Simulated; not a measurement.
# Is InAs (F-43m) a stable metal?, part 3 of 3

The plan: relax InAs (F-43m), check its phonons, and, if the lattice is stable, compute its Eliashberg function and ρ(T).

DFT PBE, scalar-relativistic, plane waves, PAW.

So far, highest frequency, solved or plainly interpolated (cm⁻¹): step 3 (phonons by linear response: q 2×2×2, k 4×4×4) 204.

### Step 5. Resistivity: q 2×2×2, k 6×6×6, scattering 12×12×12

The next rung changes the k mesh of the density and its response; the scattering mesh, which samples the Fermi surface.

The input, input.yaml:

```yaml
crystal:
  lattice:
    - [0.0, 3.093407349, 3.093407349]
    - [3.093407349, 0.0, 3.093407349]
    - [3.093407349, 3.093407349, 0.0]
  atoms:
    - { symbol: In, position: [0.0, 0.0, 0.0] }
    - { symbol: As, position: [0.25, 0.25, 0.25] }
kpoints:
  mp_grid: { grid: [6, 6, 6] }
hamiltonian:
  xc: pbe
scf:
  occupations: { method: methfessel_paxton, width: 0.2 }
output:
  eigenvalues: true
phonons:
  method: dfpt
  qmesh: [2, 2, 2]
  temperatures: { t_max: 1000, t_step: 50 }
  qpath:
    path:
      - [[0.0, 0.0, 0.0], [-0.5, -0.5, 0.0], [-0.375, -0.375, 0.25]]
      - [[-0.375, 0.0, 0.375], [0.0, 0.0, 0.0], [0.0, 0.0, 0.5], [-0.5, -0.25, 0.25], [-0.5, -0.5, 0.0]]
    npoints: 10
  electrical_resistivity:
    mesh: [12, 12, 12]
    temperatures: [20.0, 50.0, 77.0, 100.0, 150.0, 200.0, 300.0, 400.0, 600.0, 800.0]
  superconductivity: { mesh: [12, 12, 12] }
```

Launch:

```bash
> dft run input.yaml --threads 4 --pin off --max-ram 10240MiB --backend cpu --events-out ev --progress --plain --runs-dir out
```

The log of the run:

```text
[the first part of the log is left out]
  E_local      = -3366.566230  (includes V_loc(G=0)·N_el)
  E_nonlocal   = -303.365658
  E_hartree    = 1620.823764
  E_xc         = -293.863333
  E_vxc        = -177.699723  (∫ρ·V_xc dr)
  E_paw        = -5990.646080  (= ΣΔE_a)
  E_vpaw       = -72.204146  (= ΣTr[D̂ρ^β])
  E_aug_tail   = 0.000034  (compensation charges beyond the density's cutoff)
  E_ewald      = -2466.179776
  E_smearing   = 0.001437  (= −TS)
  E_closure    = -0.000000  (closes the sum)
  Σ components = -10454.451997   (vs F -10454.451997, Δ=0.00e0)
--- Band table (eV; the first three rows and the last of 16) ---
  k-point 0: bands = ["-27.9242", "-27.9242", "-27.9242", "-27.9182", "-27.9182", "-7.3004", "-7.3004", "-7.3004", "-7.2011", "-7.2011", "-4.4732", "6.4225", "6.9697", "6.9697", "6.9697", "10.8461", "10.8461", "10.8461"]
  k-point 1: bands = ["-27.9242", "-27.9242", "-27.9242", "-27.9182", "-27.9182", "-7.3252", "-7.2928", "-7.2928", "-7.2010", "-7.2010", "-4.2250", "4.4676", "6.6902", "6.6902", "8.0143", "11.1618", "11.2547", "11.2547"]
  k-point 2: bands = ["-27.9243", "-27.9241", "-27.9241", "-27.9181", "-27.9181", "-7.3715", "-7.2801", "-7.2801", "-7.1980", "-7.1980", "-3.6147", "2.4504", "6.2569", "6.2569", "7.9261", "11.6226", "11.6226", "12.8744"]
  k-point 15: bands = ["-27.9244", "-27.9240", "-27.9238", "-27.9182", "-27.9179", "-7.4287", "-7.2547", "-7.2410", "-7.2175", "-7.1906", "-2.7104", "1.5085", "4.4277", "4.4939", "10.0627", "10.2490", "13.1775", "13.7733"]
--- Phonons (Γ-DFPT): 2 representative perturbations + reference (Σ response iterations 8) ---
  ASR residual: 5.495e-5 → 0.000e0 eV/Å²; symmetrization residual: 4.733e-7 eV/Å²
  ASR residual per site (eV/Å²): 3.88e-6 5.50e-5
  Γ frequencies (cm⁻¹): 0.00 0.00 0.00 197.21 197.21 197.21
--- Phonons (arbitrary-q DFPT): 3 irreducible q on the 2×2×2 mesh ---
  q = [0.0000, 0.0000, 0.0000] (star 1, of the zone-centre solve; hermiticity 1.46e-7, symmetrization 1.97e-12): -0.00 -0.00 0.00 197.21 197.21 197.21
  q = [0.0000, 0.0000, -0.5000] (star 4, 2 solved perturbations on 68 of 216 k-point pairs; hermiticity 9.96e-8, symmetrization 1.02e-12): 41.96 41.96 142.63 190.66 197.88 197.88
  q = [0.0000, -0.5000, -0.5000] (star 3, 4 solved perturbations in 152 linear systems a pass and spin channel, the states on 46 of 216 k-point pairs; hermiticity 1.44e-7, symmetrization 1.25e-12): 50.45 50.45 158.31 183.54 198.01 198.01
  sum rule: each row above includes the acoustic sum rule's correction from the zone centre's row sums; it moved no ω² by more than (0.45 cm⁻¹)²
  mesh force constants: q→R imaginary residual 1.60e-17; ASR residual 5.495e-5 → 0.000e0 eV/Å²; symmetrization residual 5.329e-15 eV/Å²
  interpolated dispersion: 62 rows × 6 modes
  density of states and harmonic sums: on the 18×18×18 q-mesh, interpolated from the force constants of a 2×2×2 supercell (no non-analytic term)
  largest difference from the sums on the solved wave vectors: F 7.43e-2 eV, S 1.07e-4 and C_V 3.23e-5 eV/K
  zero-point energy: 0.050679 eV/cell   skipped modes (ω ≤ 0): 3   left out of the sums: 8.57e-5 of the cell's modes: C_V's classical limit lies that fraction below 3 k_B per atom; for a crystal, a wire or a layer, F and S can be off by more, and a phonons.interpolated_qmesh denser along its periods is the remedy for the sampling
Error: electrical resistivity: no band crosses the Fermi level on the mesh, and what is asked for on it is of metals alone: remove phonons.electrical_resistivity and phonons.superconductivity, or, if the crystal is a metal, choose a denser mesh (phonons.electrical_resistivity.mesh and phonons.superconductivity.mesh)
The harmonic force constants that this run solved are whole in <dir>
```

It took 24 s on 4 threads of Arm Neoverse V2, shared host; peak memory 0.91 GiB.

The run ended with an error.

The program's message: “electrical resistivity: no band crosses the Fermi level on the mesh, and what is asked for on it is of metals alone: remove phonons.electrical_resistivity and phonons.superconductivity, or, if the cry …”

No band crosses the Fermi level on this mesh, so there is nothing to scatter: at this level the crystal is a semimetal or has a gap.

### Step 6. Electron–phonon run: volume × 1.02, shifted k mesh

A change of volume stiffens or softens the phonons and widens or narrows the bands.

input.yaml, as its differences from that of step 5:

```diff
@@ -2,5 +2,5 @@
   lattice:
-    - [0.0, 3.093407349, 3.093407349]
-    - [3.093407349, 0.0, 3.093407349]
-    - [3.093407349, 3.093407349, 0.0]
+    - [0.0, 3.1138940874, 3.1138940874]
+    - [3.1138940874, 0.0, 3.1138940874]
+    - [3.1138940874, 3.1138940874, 0.0]
   atoms:
@@ -9,3 +9,3 @@
 kpoints:
-  mp_grid: { grid: [6, 6, 6] }
+  mp_grid: { grid: [4, 4, 4], shift: [0.5, 0.5, 0.5] }
 hamiltonian:
@@ -26,4 +26,4 @@
   electrical_resistivity:
-    mesh: [12, 12, 12]
+    mesh: [8, 8, 8]
     temperatures: [20.0, 50.0, 77.0, 100.0, 150.0, 200.0, 300.0, 400.0, 600.0, 800.0]
-  superconductivity: { mesh: [12, 12, 12] }
+  electron_occupations: "off"
```

The log of the run:

```text
[the first part of the log is left out]
  E_hartree    = 1630.819790
  E_xc         = -293.622827
  E_vxc        = -177.366383  (∫ρ·V_xc dr)
  E_paw        = -5990.581737  (= ΣΔE_a)
  E_vpaw       = -72.113872  (= ΣTr[D̂ρ^β])
  E_aug_tail   = 0.000034  (compensation charges beyond the density's cutoff)
  E_ewald      = -2449.954439
  E_smearing   = 0.000159  (= −TS)
  E_closure    = 0.000000  (closes the sum)
  Σ components = -10454.462026   (vs F -10454.462026, Δ=0.00e0)
--- Band table (eV; the first three rows and the last of 10) ---
  k-point 0: bands = ["-28.1771", "-28.1668", "-28.1668", "-28.1479", "-28.1479", "-7.5349", "-7.5067", "-7.5067", "-7.4219", "-7.4219", "-4.4716", "4.7589", "6.5621", "6.5621", "7.5514", "10.6740", "10.8422", "10.8422"]
  k-point 1: bands = ["-28.1771", "-28.1668", "-28.1667", "-28.1479", "-28.1478", "-7.5783", "-7.4947", "-7.4934", "-7.4223", "-7.4188", "-3.8431", "2.6172", "5.1695", "6.1869", "8.4873", "11.1891", "11.3709", "11.9617"]
  k-point 2: bands = ["-28.1770", "-28.1668", "-28.1667", "-28.1479", "-28.1476", "-7.6025", "-7.4931", "-7.4847", "-7.4219", "-7.4122", "-3.3438", "1.4816", "5.0427", "5.6406", "8.4104", "10.9739", "11.8357", "13.2789"]
  k-point 9: bands = ["-28.1771", "-28.1666", "-28.1666", "-28.1479", "-28.1477", "-7.6175", "-7.4810", "-7.4707", "-7.4268", "-7.4183", "-3.1502", "1.5137", "3.9906", "5.4179", "9.0336", "11.3476", "12.6478", "12.9881"]
--- Phonons (Γ-DFPT): 2 representative perturbations + reference (Σ response iterations 10) ---
  ASR residual: 3.477e-5 → 0.000e0 eV/Å²; symmetrization residual: 5.399e-7 eV/Å²
  The mean over the crystal's operations that its state keeps, some of which do not keep the k mesh, moved the zone centre's force constants by up to 3.448e-2 eV/Å²
  ASR residual per site (eV/Å²): 6.79e-6 3.48e-5
  Γ frequencies (cm⁻¹): 0.00 0.00 0.00 194.81 194.81 194.81
--- Phonons (arbitrary-q DFPT): 4 irreducible q on the 2×2×2 mesh ---
  q = [0.0000, 0.0000, 0.0000] (star 1, of the zone-centre solve; hermiticity 1.71e-7, symmetrization 3.07e-12): 0.00 0.00 0.00 194.81 194.81 194.81
  q = [0.0000, 0.0000, -0.5000] (star 3, 4 solved perturbations in 104 linear systems a pass and spin channel, the states on 32 of 64 k-point pairs; hermiticity 1.16e-7, symmetrization 1.42e-12): 43.29 43.29 141.84 184.61 192.55 192.55
  q = [0.0000, -0.5000, -0.5000] (star 3, 4 solved perturbations in 104 linear systems a pass and spin channel, the states on 32 of 64 k-point pairs; hermiticity 4.35e-8, symmetrization 1.03e-12): 51.75 51.75 155.07 178.51 191.92 191.92
  q = [-0.5000, -0.5000, -0.5000] (star 1, 2 solved perturbations on 20 of 64 k-point pairs; hermiticity 5.64e-8, symmetrization 1.56e-11): 43.29 43.29 141.84 184.61 192.55 192.55
  sum rule: each row above includes the acoustic sum rule's correction from the zone centre's row sums; it moved no ω² by more than (0.39 cm⁻¹)²
  mesh force constants: q→R imaginary residual 0.00e0; ASR residual 3.477e-5 → 0.000e0 eV/Å²; symmetrization residual 5.329e-15 eV/Å²
  interpolated dispersion: 62 rows × 6 modes
  density of states and harmonic sums: on the 18×18×18 q-mesh, interpolated from the force constants of a 2×2×2 supercell (no non-analytic term)
  largest difference from the sums on the solved wave vectors: F 7.61e-2 eV, S 1.08e-4 and C_V 3.23e-5 eV/K
  zero-point energy: 0.049696 eV/cell   skipped modes (ω ≤ 0): 3   left out of the sums: 8.57e-5 of the cell's modes: C_V's classical limit lies that fraction below 3 k_B per atom; for a crystal, a wire or a layer, F and S can be off by more, and a phonons.interpolated_qmesh denser along its periods is the remedy for the sampling
Error: electrical resistivity: no band crosses the Fermi level on the mesh, and what is asked for on it is of metals alone: remove phonons.electrical_resistivity, or, if the crystal is a metal, choose a denser mesh (phonons.electrical_resistivity.mesh)
The harmonic force constants that this run solved are whole in <dir>
```

Run time: 16 s. Hardware: 4 threads; peak memory 0.51 GiB.

The run ended with an error.

The program's message: “electrical resistivity: no band crosses the Fermi level on the mesh, and what is asked for on it is of metals alone: remove phonons.electrical_resistivity, or, if the crystal is a metal, choose a dens …”

No band crosses the Fermi level on this mesh, so there is nothing to scatter: at this level the crystal is a semimetal or has a gap.

### Step 7. Coupling and resistivity: q 3×3×3, k 9×9×9, scattering 12×12×12

The next rung changes the q mesh, which sets the reach of the force constants and couplings; the k mesh of the density and its response.

The input, input.yaml:

```yaml
crystal:
  lattice:
    - [0.0, 3.093407349, 3.093407349]
    - [3.093407349, 0.0, 3.093407349]
    - [3.093407349, 3.093407349, 0.0]
  atoms:
    - { symbol: In, position: [0.0, 0.0, 0.0] }
    - { symbol: As, position: [0.25, 0.25, 0.25] }
kpoints:
  mp_grid: { grid: [9, 9, 9] }
hamiltonian:
  xc: pbe
scf:
  occupations: { method: methfessel_paxton, width: 0.2 }
output:
  eigenvalues: true
phonons:
  method: dfpt
  qmesh: [3, 3, 3]
  temperatures: { t_max: 1000, t_step: 50 }
  qpath:
    path:
      - [[0.0, 0.0, 0.0], [-0.5, -0.5, 0.0], [-0.375, -0.375, 0.25]]
      - [[-0.375, 0.0, 0.375], [0.0, 0.0, 0.0], [0.0, 0.0, 0.5], [-0.5, -0.25, 0.25], [-0.5, -0.5, 0.0]]
    npoints: 10
  electrical_resistivity:
    mesh: [12, 12, 12]
    temperatures: [20.0, 50.0, 77.0, 100.0, 150.0, 200.0, 300.0, 400.0, 600.0, 800.0]
  superconductivity: { mesh: [12, 12, 12] }
```

The log of the run:

```text
[the first part of the log is left out]
  E_nonlocal   = -303.381757
  E_hartree    = 1620.611782
  E_xc         = -293.863186
  E_vxc        = -177.696768  (∫ρ·V_xc dr)
  E_paw        = -5990.607139  (= ΣΔE_a)
  E_vpaw       = -72.143282  (= ΣTr[D̂ρ^β])
  E_aug_tail   = 0.000034  (compensation charges beyond the density's cutoff)
  E_ewald      = -2466.179776
  E_smearing   = 0.000508  (= −TS)
  E_closure    = -0.000000  (closes the sum)
  Σ components = -10454.467297   (vs F -10454.467297, Δ=0.00e0)
--- Band table (eV; the first three rows and the last of 35) ---
  k-point 0: bands = ["-27.9391", "-27.9391", "-27.9391", "-27.9331", "-27.9331", "-7.3000", "-7.3000", "-7.3000", "-7.2004", "-7.2004", "-4.4801", "6.4183", "6.9630", "6.9630", "6.9630", "10.8444", "10.8444", "10.8444"]
  k-point 1: bands = ["-27.9391", "-27.9391", "-27.9391", "-27.9331", "-27.9331", "-7.3118", "-7.2964", "-7.2964", "-7.2005", "-7.2005", "-4.3674", "5.2116", "6.8250", "6.8250", "7.7792", "10.9043", "11.0528", "11.0528"]
  k-point 2: bands = ["-27.9391", "-27.9390", "-27.9390", "-27.9330", "-27.9330", "-7.3405", "-7.2878", "-7.2878", "-7.1999", "-7.1999", "-4.0530", "3.7309", "6.5284", "6.5284", "8.0584", "11.4402", "11.4402", "11.6246"]
  k-point 34: bands = ["-27.9391", "-27.9390", "-27.9387", "-27.9331", "-27.9329", "-7.4218", "-7.2612", "-7.2429", "-7.2121", "-7.1933", "-2.7549", "1.5781", "4.1773", "4.6530", "10.6684", "10.9841", "11.9052", "13.5263"]
--- Phonons (Γ-DFPT): 2 representative perturbations + reference (Σ response iterations 8) ---
  ASR residual: 9.679e-5 → 0.000e0 eV/Å²; symmetrization residual: 5.184e-7 eV/Å²
  ASR residual per site (eV/Å²): 1.05e-5 9.68e-5
  Γ frequencies (cm⁻¹): 0.00 0.00 0.00 196.83 196.83 196.83
--- Phonons (arbitrary-q DFPT): 4 irreducible q on the 3×3×3 mesh ---
  q = [0.0000, 0.0000, 0.0000] (star 1, of the zone-centre solve; hermiticity 1.60e-7, symmetrization 4.41e-12): -0.00 0.00 0.00 196.83 196.83 196.83
  q = [0.0000, 0.0000, 0.3333] (star 8, 2 solved perturbations on 405 of 729 k-point pairs; hermiticity 7.78e-8, symmetrization 1.25e-12): 39.43 39.43 117.40 198.04 198.04 202.59
  q = [0.0000, 0.3333, 0.3333] (star 6, 4 solved perturbations in 720 linear systems a pass and spin channel, the states on 225 of 729 k-point pairs; hermiticity 1.12e-7, symmetrization 6.37e-13): 49.78 49.78 122.66 197.13 197.13 203.01
  q = [0.0000, 0.3333, -0.3333] (star 12, 4 solved perturbations in 1260 linear systems a pass and spin channel, the states on 405 of 729 k-point pairs; hermiticity 8.00e-8, symmetrization 8.57e-13): 51.67 71.51 135.96 174.49 196.86 210.12
  sum rule: each row above includes the acoustic sum rule's correction from the zone centre's row sums; it moved no ω² by more than (0.59 cm⁻¹)²
  mesh force constants: q→R imaginary residual 0.00e0; ASR residual 9.679e-5 → 0.000e0 eV/Å²; symmetrization residual 3.553e-15 eV/Å²
  interpolated dispersion: 62 rows × 6 modes
  density of states and harmonic sums: on the 18×18×18 q-mesh, interpolated from the force constants of a 3×3×3 supercell (no non-analytic term)
  largest difference from the sums on the solved wave vectors: F 2.90e-2 eV, S 3.86e-5 and C_V 9.60e-6 eV/K
  zero-point energy: 0.050598 eV/cell   skipped modes (ω ≤ 0): 3   left out of the sums: 8.57e-5 of the cell's modes: C_V's classical limit lies that fraction below 3 k_B per atom; for a crystal, a wire or a layer, F and S can be off by more, and a phonons.interpolated_qmesh denser along its periods is the remedy for the sampling
Error: electrical resistivity: no band crosses the Fermi level on the mesh, and what is asked for on it is of metals alone: remove phonons.electrical_resistivity and phonons.superconductivity, or, if the crystal is a metal, choose a denser mesh (phonons.electrical_resistivity.mesh and phonons.superconductivity.mesh)
The harmonic force constants that this run solved are whole in <dir>
```

The job ended after 2.1 min (4 threads; peak memory 2.4 GiB).

The run ended with an error.

The program's message: “electrical resistivity: no band crosses the Fermi level on the mesh, and what is asked for on it is of metals alone: remove phonons.electrical_resistivity and phonons.superconductivity, or, if the cry …”

No band crosses the Fermi level on this mesh, so there is nothing to scatter: at this level the crystal is a semimetal or has a gap.

### Step 8. What came out

```yaml
phonon_run_of_the_rows_without_a_label_of_their_own: PBE, q 2×2×2, k 4×4×4
softest_mode_on_the_q_mesh: 41.1 cm⁻¹ at q = (0.5, 0, 0)
highest_frequency_solved_or_plainly_interpolated: 204 cm⁻¹
```

What this shows: No coupling constant or resistivity was obtained: no band crosses the Fermi level on the mesh.

[Logs are printed without paths, hosts, clocks, repeated set-up lines and the standing remarks that a program may print on its own settings, such as how far it seeks lower states.]

[Hosts, paths, dates, database ids (printed as entryN), source tags and the programs' standing remarks are cut or masked in the printed files.]
